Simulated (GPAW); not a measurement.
# GdZn2: which magnetic order is lowest

Wanted: the moments of GdZn2 and the energy of each order that was tried.

Method: PBE with U = 6 eV on Gd f; plane waves with GPAW's PAW setups, scalar-relativistic, in GPAW 26.7.0.

### 1. The structure

Symmetry: Imma, No. 74, orthorhombic system. Conventional cell: a = 4.465 Å, b = 7.129 Å, c = 7.591 Å, α = 90.00°, β = 90.00°, γ = 90.00°. Nearest to Gd lie 12 Zn at 3.06 to 3.23 Å. Nearest to Zn lie 4 Zn at 2.58 to 2.91 Å and 6 Gd at 3.06 to 3.23 Å. Farther neighbours are not listed.

The cell comes from a database of computed structures and need not be the stable phase.

### 2. Run 1 (ferro ++)

The parallel start comes first: it fits the smallest cell, keeps the most symmetry and shows whether parallel moments form. A Hubbard U of customary size acts on the open shell; it was not fitted to this crystal.

order1.py

```python
import json
import numpy as np
from ase import Atoms
from ase.parallel import paropen, parprint
from gpaw import GPAW

atoms = Atoms(['Gd', 'Gd', 'Zn', 'Zn', 'Zn', 'Zn'],
    cell=[[-2.23272912, 3.56464633, 3.79564344],
         [2.23272912, -3.56464633, 3.79564344],
         [2.23272912, 3.56464633, -3.79564344]],
    scaled_positions=[[0.21750602, 0.46750602, 0.75],
         [0.78249398, 0.53249398, 0.25],
         [0.38030185, 0.83457014, 0.54573172],
         [0.61969815, 0.16542986, 0.45426828],
         [0.21116158, 0.16542986, 0.04573172],
         [0.78883842, 0.83457014, 0.95426828]],
    pbc=True,
    magmoms=[7.0, 7.0, 0.0, 0.0, 0.0, 0.0])
atoms.calc = GPAW(mode={'name': 'pw', 'ecut': 700},
    xc='PBE',
    kpts={'size': (8, 8, 8), 'gamma': True},
    occupations={'name': 'fermi-dirac', 'width': 0.05},
    convergence={'density': 1e-05, 'energy': 1e-05},
    maxiter=200,
    setups={'Gd': ':f,6.0'},
    symmetry={'tolerance': 1e-4},
    txt='order1.txt')
e = atoms.get_potential_energy(force_consistent=True)
res = {'free_energy': e, 'energy_sigma0': atoms.get_potential_energy(), 'fermi_energy': atoms.calc.get_fermi_level()}
res['moments'] = atoms.get_magnetic_moments().tolist()
res['total'] = atoms.get_magnetic_moment()
parprint('site moments (muB):', np.round(res['moments'], 3))
parprint(f"total moment: {res['total']:.3f} muB")
parprint(f'free energy: {e:.6f} eV')
atoms.calc.write('order1.gpw')
with paropen('results.json', 'w') as f:
    json.dump(res, f)
```

On the command line:

```console
$ OMP_NUM_THREADS=1 mpirun -n 4 gpaw python order1.py > order1.log
```

The log of the run:

```text
site moments (muB): [7.06  7.06  0.019 0.019 0.019 0.019]
total moment: 15.230 muB
free energy: -34.364322 eV

--- order1.txt ---
Input parameters:
  mode=PW(ecut=700),
  convergence={'density': 1e-05, 'energy': 1e-05},
  kpts=MonkhorstPack(size=(8, 8, 8), gamma=True),
  maxiter=200,
  occupations=Occupations(name='fermi-dirac', width=0.05),
  setups={'Gd': ':f,6.0'},
  symmetry=Symmetry(tolerance=0.0001),
  xc=XC(name='PBE')

Diagonalizing LCAO Hamiltonian
Converting LCAO to pw mode

        Gd
              Zn

         Zn Zn

       Zn
             Gd

Atoms  # Å, Bohr magnetons
|   | symbol |         x |        y |         z |    initial magnetic moments |
|---|--------|-----------|----------|-----------|-----------------------------|
| 0 |     Gd |  2.232729 | 1.782323 | -0.246671 | ( 0.0000,  0.0000,  7.0000) |
| 1 |     Gd |  0.000000 | 1.782323 |  4.042315 | ( 0.0000,  0.0000,  7.0000) |
| 2 |     Zn |  2.232729 | 0.326035 |  2.539818 | ( 0.0000,  0.0000,  0.0000) |
| 3 |     Zn | -0.000000 | 3.238612 |  1.255826 | ( 0.0000,  0.0000,  0.0000) |
| 4 |     Zn |  0.000000 | 0.326035 |  1.255826 | ( 0.0000,  0.0000,  0.0000) |
| 5 |     Zn |  2.232729 | 3.238612 |  2.539818 | ( 0.0000,  0.0000,  0.0000) |

Unit cell  # Å
| periodic |         x |         y |         z |  lengths |     angles |
|----------|-----------|-----------|-----------|----------|------------|
|      yes | -2.232729 |  3.564646 |  3.795643 | 5.665571 | 133.581881 |
|      yes |  2.232729 | -3.564646 |  3.795643 | 5.665571 | 102.021154 |
|      yes |  2.232729 |  3.564646 | -3.795643 | 5.665571 |  95.873743 |

Number of symmetries: 4

BZ-sampling:
  Number of BZ points: 512
  Number of IBZ points: 150

  Monkhorst-Pack size: [8, 8, 8]
  Monkhorst-Pack shift: [0.0625, 0.0625, 0.0625]

K-points  # in reciprocal-cell coordinates
|     |                                coordinates |     weight |
|-----|--------------------------------------------|------------|
|   0 | (  0.00000000,   0.00000000,   0.00000000) | 0.00195312 |
|   1 | (  0.00000000,   0.12500000,  -0.12500000) | 0.00390625 |
|   2 | (  0.00000000,   0.25000000,  -0.25000000) | 0.00390625 |
|   3 | (  0.00000000,   0.37500000,  -0.37500000) | 0.00390625 |
|   4 | (  0.00000000,   0.50000000,   0.50000000) | 0.00195312 |
|   5 | (  0.12500000,  -0.37500000,   0.25000000) | 0.00781250 |
|   6 | (  0.12500000,  -0.37500000,   0.37500000) | 0.00390625 |
|   7 | (  0.12500000,  -0.25000000,   0.12500000) | 0.00781250 |
|   8 | (  0.12500000,  -0.25000000,   0.25000000) | 0.00390625 |
|   9 | (  0.12500000,  -0.12500000,  -0.12500000) | 0.00390625 |
| ... |                                            |            |
| 149 | (  0.50000000,   0.50000000,   0.50000000) | 0.00195312 |

Plane wave coefficients: 5109
Cutoff: 700.0 eV

Spin-components: 2 (collinear spins)
Bands:           63
Projectors:      40
Spin-degeneracy: 1
Datatype:        complex128

Parallelization:
  kpt:    4
  domain: 1
  band:   1

Density:
  Valence electrons: 84.0
  Components: 2
  Grid points: [35 35 35]
  Charge: 0.0  # |e|

Potential:
  Grid points: [35 35 35]

species:
  Gd:
    name:    Gadolinium
    Z:       64.0
    valence: 18
    core:    46
    charge:  0.0  # [|e|]
    Hubbard: {U: 6.0,  # eV
              l: 3,
              scale: True}
    compensation charges:
      type: gauss
      rc: 0.35  # [Å]
      lmax: 2
    cutoffs:
      filter: 1.17  # [Å]
      core: 1.83  # [Å]
    projectors
    | kind |    occ | energy [eV] | rcut [Å] |
    |------|--------|-------------|----------|
    |   5s |  2.000 |     -49.740 |    1.164 |
    |   6s |  2.000 |      -4.126 |    1.164 |
    |   5p |  6.000 |     -27.264 |    1.164 |
    |   6p |  0.000 |      -1.333 |    1.164 |
    |   5d |  1.000 |      -2.532 |    1.164 |
    |   4f |  7.000 |      -8.689 |    1.164 |
    |    d |        |      24.679 |    1.164 |
    |    f |        |      18.522 |    1.164 |

    Using partial waves for Gd as LCAO basis

  Zn:
    name:    Zinc
    Z:       30.0
    valence: 12
    core:    18
    charge:  0.0  # [|e|]
    compensation charges:
      type: gauss
      rc: 0.37  # [Å]
      lmax: 2
    cutoffs:
      filter: 2.14  # [Å]
      core: 2.28  # [Å]
    projectors
    | kind |    occ | energy [eV] | rcut [Å] |
    |------|--------|-------------|----------|
    |   4s |  2.000 |      -5.977 |    1.286 |
    |   4p |  0.000 |      -1.117 |    1.270 |
    |   3d | 10.000 |     -10.142 |    1.180 |
    |    s |        |      21.234 |    1.286 |
    |    p |        |      26.095 |    1.270 |
    |    d |        |      17.070 |    1.180 |

    Using partial waves for Zn as LCAO basis

Reference energy: -808848.454462  # eV

eigensolver:
  PPCG
  Converge bands: occupied
  niter=2

density mixing:
  MSR1-Mixer
  Pratt-step length: 0.05
  Maximum mixing coefficient: 0.75
  Old densities: 10
  SVD Regularization: 0.005
  Good broyden scale: 1.0
  Trust region scale: 1.0
  Backstep threshold: 4.0
  History deletion threshold: 6.0
  Fourier metric: weight=20.0, sigma=0.015

occupation numbers:
  Fermi-Dirac:
    width: 0.0500  # eV

poisson solver:
  ecut: 5600.0  # eV

xc functional:
  name: PBE with 2 nearest neighbor stencil

convergence criteria:
- Maximum integral of absolute [dens]ity change: 1e-05 electrons / valence electron
- Maximum [total energy] change in last 3 cyles: 1e-05 eV / valence electron
- Maximum integral of absolute [eigenst]ate change: 4e-08 eV^2 / valence electron
maximum number of iterations: 200

SCF iterations
|iter     |      energy | eigst |  dens |  magmom |
|---------|-------------|-------|-------|---------|
|iter:   1|       0s |  -43.932123 | +1.07 |       | +13.9946|
|iter:   2|      86s |  -40.397379 | -0.21 | -1.01 | +13.9781|
|iter:   3|     178s |  -36.432372 | -0.06 | -1.14 | +14.1881|
|iter:   4|     241s |  -34.407432 | -0.02 | -1.32 | +14.4831|
|iter:   5|     301s |  -34.322762 | -0.25 | -1.59 | +14.7308|
|iter:   6|     360s |  -34.422179 | -0.95 | -1.76 | +14.9832|
|iter:   7|     421s |  -34.375227 | -1.76 | -1.98 | +15.0376|
|iter:   8|     485s |  -34.352252 | -1.88 | -2.21 | +15.1061|
|iter:   9|     545s |  -34.344977 | -2.40 | -2.48 | +15.1533|
|iter:  10|     602s |  -34.342974 | -2.63 | -2.75 | +15.2033|
|iter:  11|     670s |  -34.343087 | -3.36 | -3.13 | +15.2252|
|iter:  12|     758s |  -34.343118c| -4.21 | -3.62 | +15.2332|
|iter:  13|     841s |  -34.343121c| -5.26 | -4.08 | +15.2330|
|iter:  14|     930s |  -34.343122c| -6.07 | -4.40 | +15.2325|
|iter:  15|    1020s |  -34.343122c| -6.46 | -4.63 | +15.2319|
|iter:  16|    1108s |  -34.343122c| -7.14 | -4.90 | +15.2311|
|iter:  17|    1193s |  -34.343122c| -7.33 | -5.13c| +15.2305|
|iter:  18|    1232s |  -34.343122c| -8.03c| -5.46c| +15.2303|

Converged in 18 steps
Energy contributions relative to reference atoms: (reference = -808848.454462)

Energy contributions:
  Kinetic:          64.187651
  Coulomb:         -49.787517
  Zero:             -1.207043
  External:          0.000000
  Xc:              -47.515013
  Entropy:          -0.042400
  Spinorbit:         0.000000
  ----------------------------
  Free energy:     -34.364322
  Extrapolated:    -34.343122

dipole moment: (-0.000001, -0.000001, -0.000001)  # |e|*Ang

Total magnetic moment: (0.000000, 0.000000, 15.230292)

Local magnetic moments
|        x |        y |        z |
|----------|----------|----------|
| 0.000000 | 0.000000 | 7.060069 |  # Gd   0
| 0.000000 | 0.000000 | 7.060069 |  # Gd   1
| 0.000000 | 0.000000 | 0.019317 |  # Zn   2
| 0.000000 | 0.000000 | 0.019317 |  # Zn   3
| 0.000000 | 0.000000 | 0.019318 |  # Zn   4
| 0.000000 | 0.000000 | 0.019318 |  # Zn   5

Fermi level: 7.926
Eigenvalues  # (at kpt = [0.000, 0.000, 0.000])
| band index |      eig [eV] | occ [0-1] |      eig [eV] | occ [0-1] |
|------------|---------------|-----------|---------------|-----------|
|          0 |       -37.433 |     1.000 |       -34.206 |     1.000 |
|        ... |               |           |               |           |
|         35 |         0.976 |     1.000 |         8.011 |     0.154 |
|         36 |         0.984 |     1.000 |         8.915 |     0.000 |
|         37 |         1.079 |     1.000 |         9.578 |     0.000 |
|         38 |         1.128 |     1.000 |        10.962 |     0.000 |
|         39 |         1.175 |     1.000 |        11.114 |     0.000 |
|         40 |         1.301 |     1.000 |        11.116 |     0.000 |
|         41 |         1.315 |     1.000 |        11.151 |     0.000 |
|         42 |         1.330 |     1.000 |        11.298 |     0.000 |
|         43 |         3.435 |     1.000 |        11.396 |     0.000 |
|         44 |         5.594 |     1.000 |        11.398 |     0.000 |
|         45 |         6.354 |     1.000 |        11.434 |     0.000 |
|         46 |         6.580 |     1.000 |        11.457 |     0.000 |
|         47 |         6.755 |     1.000 |        11.477 |     0.000 |
|         48 |         6.921 |     1.000 |        11.508 |     0.000 |
|         49 |         7.332 |     1.000 |        11.552 |     0.000 |
|        ... |               |           |               |           |
|         62 |        15.151 |     0.000 |        15.847 |     0.000 |

No gap
No difference between direct/indirect transitions
```

Elapsed: 23 min, on 4 MPI ranks of Intel Xeon Platinum 8259CL at 2.50GHz (Skylake/Cascade Lake), shared host; peak memory 3 GiB.

Spin moment in the augmentation sphere by atom:

| atom | spin moment in the augmentation sphere (μB) |
| --- | --- |
| Gd1 | 7.06 |
| Gd2 | 7.06 |
| Zn3 | 0.02 |
| Zn4 | 0.02 |
| Zn5 | 0.02 |
| Zn6 | 0.02 |

This step gave:

| Quantity | Value |
| --- | --- |
| magnetization | 15.23 μB |
| final state | ferromagnetic |

After 18 cycles the largest moment stands at 7.06 μB.

[end of part 1 of 2]

[Logs and program files are shortened in this print: banners, set-up blocks, solver, clock and traceback lines can be left out without a mark of their own.]

[Logs are printed without paths, hosts, clocks, repeated set-up lines and the standing remarks that a program may print on its own settings, such as how far it seeks lower states.]

[Hosts, paths, dates, database ids (printed as entryN), source tags and the programs' standing remarks are cut or masked in the printed files.]

[Where a cell is said to come from a database of computed structures, the database is the Materials Project.]
